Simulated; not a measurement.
# Mg_i (6-fold void) (+1) in a 96-atom cell of MgH2 (Pbcn)

Wanted: the geometry of Mg_i (6-fold void) at charge +1 in MgH2 (Pbcn), and the states that it brings. We take a cell of 96 host atoms with 1 Mg put in.

Method: plane-wave PAW DFT, PBEsol; relaxation and single points of a defect supercell at fixed charge in a uniform background.

## (1) The structure

The cell holds 97 atoms: 33 Mg and 64 H. Its edges and angles: a = 8.952 Å, b = 10.787 Å, c = 9.789 Å, α = 90.0°, β = 90.0°, γ = 90.0°. It derives from MgH2 (space group Pbcn). Nearest the centre at fractional (0.255, 0.313, 0.118): Mg97 at 0.00 Å, H10 at 1.93 Å, H11 at 1.93 Å, H19 at 1.93 Å, H8 at 1.96 Å, H5 at 1.97 Å, H6 at 2.10 Å, Mg50 at 2.21 Å. The cell carries charge +1.

The host's dielectric constants go in as inputs: (4.23, 4.33, 4.34) for the electrons alone, (11.82, 11.40, 11.83) with the ions, from a response run on this crystal (DFPT, PBEsol) at that run's own cell.

The cell's shortest repeat is 9.0 Å.

The total moment is held at 1 μB.

## (2) Relaxation, PBEsol

Each atom starts 0.05 Å or so off its site in a random direction. Forces are taken at one point at (¼, ¼, ¼). The cell holds 1 electron fewer than the neutral one, with a uniform background that keeps it neutral on the whole. The electron count is odd, so at least one spin is unpaired; this run locks the moment at 1 μB.

File qp1_M1.relax/input.yaml:

```yaml
crystal:
  lattice:
    - [4.47603151, 0.0, 0.0]
    - [0.0, 5.39366888, 0.0]
    - [0.0, 0.0, 4.89464524]
  atoms:
    - { symbol: Mg, position: [0.5, 0.83046813, 0.75] }
    - { symbol: Mg, position: [0.0, 0.66953187, 0.25] }
    - { symbol: Mg, position: [0.5, 0.16953187, 0.25] }
    - { symbol: Mg, position: [0.0, 0.33046813, 0.75] }
    - { symbol: H, position: [0.72999586, 0.8939272, 0.42110026] }
    - { symbol: H, position: [0.22999586, 0.6060728, 0.57889974] }
    - { symbol: H, position: [0.77000414, 0.6060728, 0.92110026] }
    - { symbol: H, position: [0.27000414, 0.8939272, 0.07889974] }
    - { symbol: H, position: [0.72999586, 0.1060728, 0.92110026] }
    - { symbol: H, position: [0.22999586, 0.3939272, 0.07889974] }
    - { symbol: H, position: [0.77000414, 0.3939272, 0.42110026] }
    - { symbol: H, position: [0.27000414, 0.1060728, 0.57889974] }
  supercell: [2, 2, 2]
  defects:
    - { interstitial: { symbol: Mg, position: [0.255245, 0.312517, 0.117959] } }
total_charge: 1
basis:
  ecutwfc: 420
  xc_grid: 2
hamiltonian:
  xc: pbesol
kpoints:
  mp_grid: { grid: [1, 1, 1], shift: [0.25, 0.25, 0.25] }
magnetization:
  spin_polarized: true
  initial_magnetization: 1
  spin_locking: { lock_magnetization: hard }
scf:
  occupations: { method: fixed }
  max_iter: 80
output:
  forces: true
  charged_corrections: { epsilon: [4.23, 4.33, 4.34], static_epsilon: [11.82, 11.4, 11.83] }
relax:
  f_tol: 0.02
  max_steps: 80
  random_displacement: { amplitude: 0.05, seed: 1976 }
checkpoint:
  write: "../qp1_M1.relax.run"
  compress: false
  write_wavefunctions: true
  write_every: 100000
```

Started as:

```console
$ dft run input.yaml --threads 4 --pin off --max-ram 7536MiB --backend cpu --events-out ev --progress --plain --runs-dir out
```

Numbers of over 12 decimals in the logs are rounded to 6 here.

What it wrote:

```text
[... repeated set-up lines and file paths are left out, and long positions are rounded to six places ...]
Engine: dft, aarch64-unknown-linux-gnu
Pseudopotentials: kind: paw
Pseudopotential: Mg, paw, valence charge 10, recommended cutoff 420 eV (normal), Mg.paw
Pseudopotential: H, paw, valence charge 1, recommended cutoff 420 eV (normal), H.paw
Functional definition: PBEsol
  exchange = pbesol_x
  correlation = pbesol_c
Crystal: 97 atoms, lattice volume = 945.341 Å³
Basis set: ecut = 420 eV, 18469 PW (Γ), exchange–correlation on 120×150×144 points (8 copies of the dense FFT grid, shifted against one another)
Bands: 294, of which v1, the nominal top of the filled ones, is band 197 counted from 1 (196 counted from 0)
Symmetry: 1 space group operations
k-points: 1
Non-local potential: Mg, projectors of the file, l = 0: 3, l = 1: 2, l = 2: 1
Non-local potential: H, projectors of the file, l = 0: 2, l = 1: 1
PAW form: soft (Blöchl's): semilocal exchange-correlation on the pseudo side does not see the compensation charge
PAW frozen core: Mg, regenerated for the run's functional, and the local potential with it (the file was generated under x = pbe(κ = 0.804, μ = 0.219515), c = pbe(β = 0.066725))
PAW one-centre angular grid: Mg, 110 points (default); XC on 64 Gauss nodes
PAW one-centre angular grid: H, 110 points (default); XC on 64 Gauss nodes
Initial density: superposition of atomic densities (chi_scale 0.1, normalization cell, long waves kept (reshape's long-wave potential 0.02 eV rms))
Starting moments: Σ|m| = 1 μB on 97 of 97 sites
Initial wavefunctions: pseudopotential atomic-orbital guess
Functional: x = pbesol(κ = 0.804, μ = 0.123457), c = pbesol(β = 0.046)
SCF iter   1: F=—  HF=-64134.072966 eV  |F-HF|=—  |Δ(HF+E_count)|=         —  Δρ=3.89e-2 (↑3.85e-2 ↓3.89e-2)  dr2=5.12e1  dr2_m=1.76e-2  M=1.000 μB ∫|m|=1.006 μB  β_m=0.30  ethr=3.10e-3  ⟨swp⟩=6.0  Hψ=1630  notcnv=0  defer=186
preconditioner: auto → Resta (q_TF=auto, 2.357 Å⁻¹)  ε∞=2.5  [insulator: Δε(μ)=0.257 eV  Ē_g=11.362 eV  n_scr=208 (ndim 8)  ℏωp=13.7 eV  f_vac=0.000  ε∞_Penn≈2.5]
spin=Collinear: Resta preconditioning applied to the charge; magnetization (m = ρ↑ − ρ↓) channel mixes plain (no charge-response kernel on spin).
SCF iter   2: F=—  HF=-64124.186623 eV  |F-HF|=—  |Δ(HF+E_count)|=    9.89e0  Δρ=2.62e-2 (↑2.59e-2 ↓2.62e-2)  dr2=2.42e1  dr2_m=1.06e-2  M=1.000 μB ∫|m|=1.007 μB  β_m=0.62  ethr=3.10e-3  ⟨swp⟩=2.0  Hψ=615  notcnv=0  defer=184
SCF iter   3: F=—  HF=-64115.658548 eV  |F-HF|=—  |Δ(HF+E_count)|=    8.53e0  Δρ=2.52e-3 (↑2.52e-3 ↓2.45e-3)  dr2=1.07e-1  dr2_m=2.94e-4  M=1.000 μB ∫|m|=1.051 μB  β_m=0.70  ethr=3.10e-3  ⟨swp⟩=2.5  Hψ=546  notcnv=0  defer=187
SCF iter   4: F=—  HF=-64115.715699 eV  |F-HF|=—  |Δ(HF+E_count)|=   5.72e-2  Δρ=8.27e-4 (↑8.27e-4 ↓7.97e-4)  dr2=1.13e-2  dr2_m=5.74e-5  M=1.000 μB ∫|m|=1.069 μB  β_m=0.81  ethr=2.72e-5  ⟨swp⟩=4.0  Hψ=990  notcnv=0  defer=191
SCF iter   5: F=—  HF=-64115.725077 eV  |F-HF|=—  |Δ(HF+E_count)|=   9.38e-3  Δρ=6.62e-5 (↑6.62e-5 ↓6.35e-5)  dr2=2.37e-4  dr2_m=2.92e-6  M=1.000 μB ∫|m|=1.080 μB  β_m=0.82  ethr=2.88e-6  ⟨swp⟩=2.5  Hψ=800  notcnv=0  defer=191
SCF iter   6: F=—  HF=-64115.725071 eV  |F-HF|=—  |Δ(HF+E_count)|=   5.51e-6  Δρ=2.39e-5 (↑2.39e-5 ↓2.15e-5)  dr2=3.51e-5  dr2_m=4.95e-7  M=1.000 μB ∫|m|=1.081 μB  β_m=0.86  ethr=6.03e-8  ⟨swp⟩=2.0  Hψ=625  notcnv=0  defer=189
SCF iter   7: F=—  HF=-64115.725083 eV  |F-HF|=—  |Δ(HF+E_count)|=   1.20e-5  Δρ=8.66e-6 (↑8.66e-6 ↓7.31e-6)  dr2=5.10e-6  dr2_m=6.85e-8  M=1.000 μB ∫|m|=1.082 μB  β_m=0.86  ethr=2.54e-9  ⟨swp⟩=4.5  Hψ=1435  notcnv=0
SCF iter   8: F=-64115.725084 eV  HF=-64115.725084 eV  |F-HF|=4.93e-8  |Δ(HF+E_count)|=   8.56e-7  Δρ=1.90e-6 (↑1.90e-6 ↓1.59e-6)  dr2=2.46e-7  dr2_m=2.31e-9  M=1.000 μB ∫|m|=1.082 μB  ethr=1.30e-9  ⟨swp⟩=3.5  Hψ=1119  notcnv=0
SCF 1 converged in 8 iterations: F = -64115.725084 eV  dr2 = 2.46e-7
  greatest PAW one-centre occupation: 1.000 electrons in one spin orbital (limit 2), on the Mg atom at site 96 (counted from 0), in its partial waves of l = 1
relax step   1: F+E_penalty+E_count = -64115.72508424 eV  Δ(F+E_penalty+E_count) = +0.000e0 eV  max|allowed force component| = 5.090e0 eV/Å  Δτ_max = 0.0000 Å  (8 SCF iters, dr2 threshold 1.00e-5 eV, accepted)
[... the SCF cycles and remarks between the steps are left out from here to the last step ...]
relax step   2: F+E_penalty+E_count = -64118.47022268 eV  Δ(F+E_penalty+E_count) = -2.745e0 eV  max|allowed force component| = 2.098e0 eV/Å  Δτ_max = 0.1932 Å  (5 SCF iters, dr2 threshold 1.00e-4 eV, accepted)
relax step   3: F+E_penalty+E_count = -64119.25337220 eV  Δ(F+E_penalty+E_count) = -7.831e-1 eV  max|allowed force component| = 5.783e-1 eV/Å  Δτ_max = 0.2000 Å  (5 SCF iters, dr2 threshold 1.00e-4 eV, accepted)
relax step   4: F+E_penalty+E_count = -64119.34461844 eV  Δ(F+E_penalty+E_count) = -9.125e-2 eV  max|allowed force component| = 4.637e-2 eV/Å  Δτ_max = 0.1100 Å  (5 SCF iters, dr2 threshold 2.54e-5 eV, accepted)
SCF iter   1: F=—  HF=-64119.351910 eV  |F-HF|=—  |Δ(HF+E_count)|=         —  Δρ=6.50e-4 (↑6.38e-4 ↓6.50e-4)  dr2=1.35e-2  dr2_m=1.23e-5  M=1.000 μB ∫|m|=1.099 μB  β_m=0.30  ethr=2.59e-5  ⟨swp⟩=5.0  Hψ=877  notcnv=0  defer=191
SCF iter   2: F=—  HF=-64119.350044 eV  |F-HF|=—  |Δ(HF+E_count)|=   1.87e-3  Δρ=4.68e-4 (↑4.58e-4 ↓4.68e-4)  dr2=6.86e-3  dr2_m=7.51e-6  M=1.000 μB ∫|m|=1.099 μB  β_m=0.65  ethr=3.43e-6  ⟨swp⟩=1.0  Hψ=604  notcnv=0  defer=191
SCF iter   3: F=—  HF=-64119.348164 eV  |F-HF|=—  |Δ(HF+E_count)|=   1.88e-3  Δρ=2.65e-5 (↑2.63e-5 ↓2.65e-5)  dr2=3.79e-5  dr2_m=1.90e-7  M=1.000 μB ∫|m|=1.099 μB  β_m=0.70  ethr=1.75e-6  ⟨swp⟩=2.0  Hψ=535  notcnv=0  defer=191
SCF iter   4: F=—  HF=-64119.348025 eV  |F-HF|=—  |Δ(HF+E_count)|=   1.39e-4  Δρ=1.14e-5 (↑1.14e-5 ↓1.14e-5)  dr2=4.05e-6  dr2_m=2.81e-8  M=1.000 μB ∫|m|=1.099 μB  β_m=0.82  ethr=9.65e-9  ⟨swp⟩=2.0  Hψ=729  notcnv=0  defer=186
SCF iter   5: F=—  HF=-64119.348026 eV  |F-HF|=—  |Δ(HF+E_count)|=   1.01e-6  Δρ=2.24e-6 (↑2.24e-6 ↓2.16e-6)  dr2=2.44e-7  dr2_m=1.95e-9  M=1.000 μB ∫|m|=1.099 μB  β_m=0.86  ethr=1.03e-9  ⟨swp⟩=2.0  Hψ=531  notcnv=0  defer=186
SCF iter   6: F=-64119.348026 eV  HF=-64119.348026 eV  |F-HF|=3.09e-9  |Δ(HF+E_count)|=   6.18e-8  Δρ=5.85e-7 (↑5.85e-7 ↓5.25e-7)  dr2=1.82e-8  dr2_m=1.43e-10  M=1.000 μB ∫|m|=1.099 μB  ethr=2.54e-11  ⟨swp⟩=3.0  Hψ=1382  notcnv=0
SCF 5 converged in 6 iterations: F = -64119.348026 eV  dr2 = 1.82e-8
relax step   5: F+E_penalty+E_count = -64119.34802566 eV  Δ(F+E_penalty+E_count) = -3.407e-3 eV  max|allowed force component| = 1.949e-2 eV/Å  Δτ_max = 0.0412 Å  (6 SCF iters, accepted)
NSCF: frozen V_eff on 1 k-points
the band table was solved once a step of the walk had ended and its energy, with any forces and stress, was formed, with the checks that follow a solve (2729 applications of the Hamiltonian). They found nothing against the state; [...]
SCF converged after 6 iterations
Stability checked in part: among states of this total moment the steps that led to this state did not find it unstable. No probe was made; neither looks for a lower state of another moment (fixed_total_moment; see scf.lower_state_search)
Magnetization: 1.0000 μB (197.0000 up, 196.0000 down)
Absolute magnetization: 1.0992 μB (∫|ρ↑−ρ↓|, with the PAW one-centre terms)
Spin contamination: 0.0007 ħ² per cell (⟨S²⟩ above its minimum at these occupations)
Per-site moments (μB) at R_I (Å): [(0.00601155, 0.773018), (0.00740981, 0.740267), (0.00130275, 0.769172), [... 94 left out ...]
Free energy (F): -64119.348026 eV
Harris-Foulkes:  -64119.348026 eV  (|F-HF|=3.09e-9)
Internal energy: -64119.348026 eV  (E = F + TS)
E sigma→0 (E₀):  -64119.348026 eV
Fermi energy:    6.064467 (↑ 6.064467, ↓ 2.259721) eV
--- Per-component energies (eV) ---
  E_band       = -12153.866281
  E_kinetic    = 3386.015884
  E_local      = -55980.251435  (includes V_loc(G=0)·N_el)
  E_nonlocal   = 3251.107417
  E_hartree    = 20036.482676
  E_xc         = -1520.856574
  E_vxc        = -1976.789490  (∫ρ·V_xc dr)
  E_paw        = -9302.767681  (= ΣΔE_a)
  E_vpaw       = -906.834850  (= ΣTr[D̂ρ^β])
  E_aug_tail   = -0.078636  (compensation charges beyond the density's cutoff)
  E_ewald      = -23990.942132
  E_core_change = 1.942455  (= ΣΔE_core)
  E_smearing   = -0.000000  (= −TS)
  E_closure    = 0.000000  (closes the sum)
  E_deformation_potential = 10.605962  (in the stress; not in F)
  Σ components = -64119.348026   (vs F -64119.348026, Δ=0.00e0)
--- Forces (eV/Å), atoms counted from 1 ---
  atom   1  Mg     0.00440566     0.00120574    -0.00185414
  atom   2  Mg    -0.01949324     0.00725003    -0.00257846
  atom   3  Mg     0.00112630    -0.01384063    -0.00001750
  [... 1 atom left out ...]
  atom   5  H      0.00297089    -0.01006101    -0.00257546
  atom   6  H      0.00932123    -0.00392509    -0.00348478
  [... 1 atom left out ...]
  atom   8  H     -0.00522365    -0.00772148     0.00200390
  [... 1 atom left out ...]
  atom  10  H      0.01274174     0.00058713     0.01015599
  atom  11  H     -0.00985384    -0.00287293    -0.00889464
  [... 7 atoms left out ...]
  atom  19  H     -0.00430643    -0.00587605     0.01189879
  [... 30 atoms left out ...]
  atom  50  Mg     0.00859913     0.01220720    -0.00710287
  [... 46 atoms left out ...]
  atom  97  Mg    -0.00053323     0.01852557     0.00238353
  max |Σ_I F_I| component: 2.40e-5 eV/Å
--- Charged-cell corrections in eV (Makov–Payne, q = +1.000 e, ε = [11.820, 11.400, 11.830]) ---
  F (periodic)     = -64119.348026  (uncorrected; the corrections below are reported, never added to it)
  E_corr1          = +0.176251  (monopole, q²α_M/2ε̄L, of the cell on which ε is isotropic)
  F Makov-Payne    = -64119.171774  (F + E_corr1; no measured alignment; for a localised charge, not one spread in a band: unchecked)
  no potential alignment in this run, which stands beside a crystal: run the host's input off dft write-host-input, and read the two finished runs by dft place-levels (neither reads a slab, a wire or a sheet, whose cell leaves a vacuum)
--- Band table (eV) ---
  k-point 0 ↑: bands = ["-71.1798", "-71.1706", "-71.0456", "-70.9653", [... 286 left out ...] "13.4598", "13.5170", "13.5797", "13.6394"]
  k-point 0 ↓: bands = ["-71.1689", "-71.1595", "-71.0439", "-70.9633", [... 286 left out ...] "13.5006", "13.5646", "13.6189", "13.6778"]
--- Relaxed structure (5 steps of the walk, 5 accepted, 0 SCFs on fresh bases) ---
  F+E_penalty+E_count = -64119.34802566 eV   max|allowed force component| = 1.949e-2 eV/Å
  atoms:
    - { symbol: Mg, position: [0.247430, 0.422892, 0.391024] }
    - { symbol: Mg, position: [-0.048771, 0.342372, 0.122268] }
    - { symbol: Mg, position: [0.249344, 0.048071, 0.125563] }
    [... 1 atom left out ...]
    - { symbol: H, position: [0.366430, 0.431345, 0.206641] }
    - { symbol: H, position: [0.115098, 0.311910, 0.277151] }
    [... 1 atom left out ...]
    - { symbol: H, position: [0.134117, 0.432030, 0.042634] }
    [... 1 atom left out ...]
    - { symbol: H, position: [0.115948, 0.186007, 0.051480] }
    - { symbol: H, position: [0.383139, 0.185856, 0.199190] }
    [... 7 atoms left out ...]
    - { symbol: H, position: [0.384049, 0.312273, 0.970976] }
    [... 30 atoms left out ...]
    - { symbol: Mg, position: [0.550106, 0.343199, 0.128540] }
    [... 46 atoms left out ...]
    - { symbol: Mg, position: [0.250344, 0.304303, 0.124056] }
```

Wall time 1.8 min (4 threads of Arm Neoverse V1, shared host); peak memory 2.9 GiB; 6.9 min of CPU time.

The steps of the relaxation:

```
step  energy less that of the first step (eV)  largest force component (eV/Å)
   1                                   0.0000                          5.0898
   2                                  -2.7451                          2.0981
   3                                  -3.5283                          0.5783
   4                                  -3.6195                          0.0464
   5                                  -3.6229                          0.0195
```

The atoms that moved most (Å, from the sites as typed, ahead of the random displacement, the mean shift of all atoms taken out):

```
atom      dx      dy      dz  length
Mg50   0.452   0.087   0.034   0.461
 Mg2  -0.434   0.078  -0.028   0.441
 Mg3  -0.003  -0.400   0.004   0.400
 H53  -0.155   0.071   0.087   0.192
 H56   0.112   0.106  -0.112   0.191
Mg13   0.024   0.091  -0.160   0.186
  H5   0.016  -0.173  -0.039   0.178
 Mg1  -0.020   0.078   0.156   0.175
```

The largest force component ends at 0.0195 eV/Å, within the tolerance of 0.02 eV/Å. The energy fell by 3.62 eV, counted from the randomly displaced start.

Neighbours of Mg97 at the end:

```
atom  distance (Å)
 H10         1.892
 H11         1.894
  H5         1.900
  H8         1.902
 H19         1.920
  H6         1.928
 Mg2         2.709
Mg50         2.716
 Mg3         2.764
```

(Continued in part 2 of 2.)

[Logs are printed without paths, hosts, clocks, repeated set-up lines and the standing remarks that a program may print on its own settings, such as how far it seeks lower states.]

[Hosts, paths, dates, database ids (printed as entryN), source tags and the programs' standing remarks are cut or masked in the printed files.]

[A defect's name tells the site on which it was built; relaxed atoms can leave that site.]

[For some hosts the program warned that the k-mesh of the response run may be too coarse for force constants and the static dielectric constant; such warnings are not shown here.]
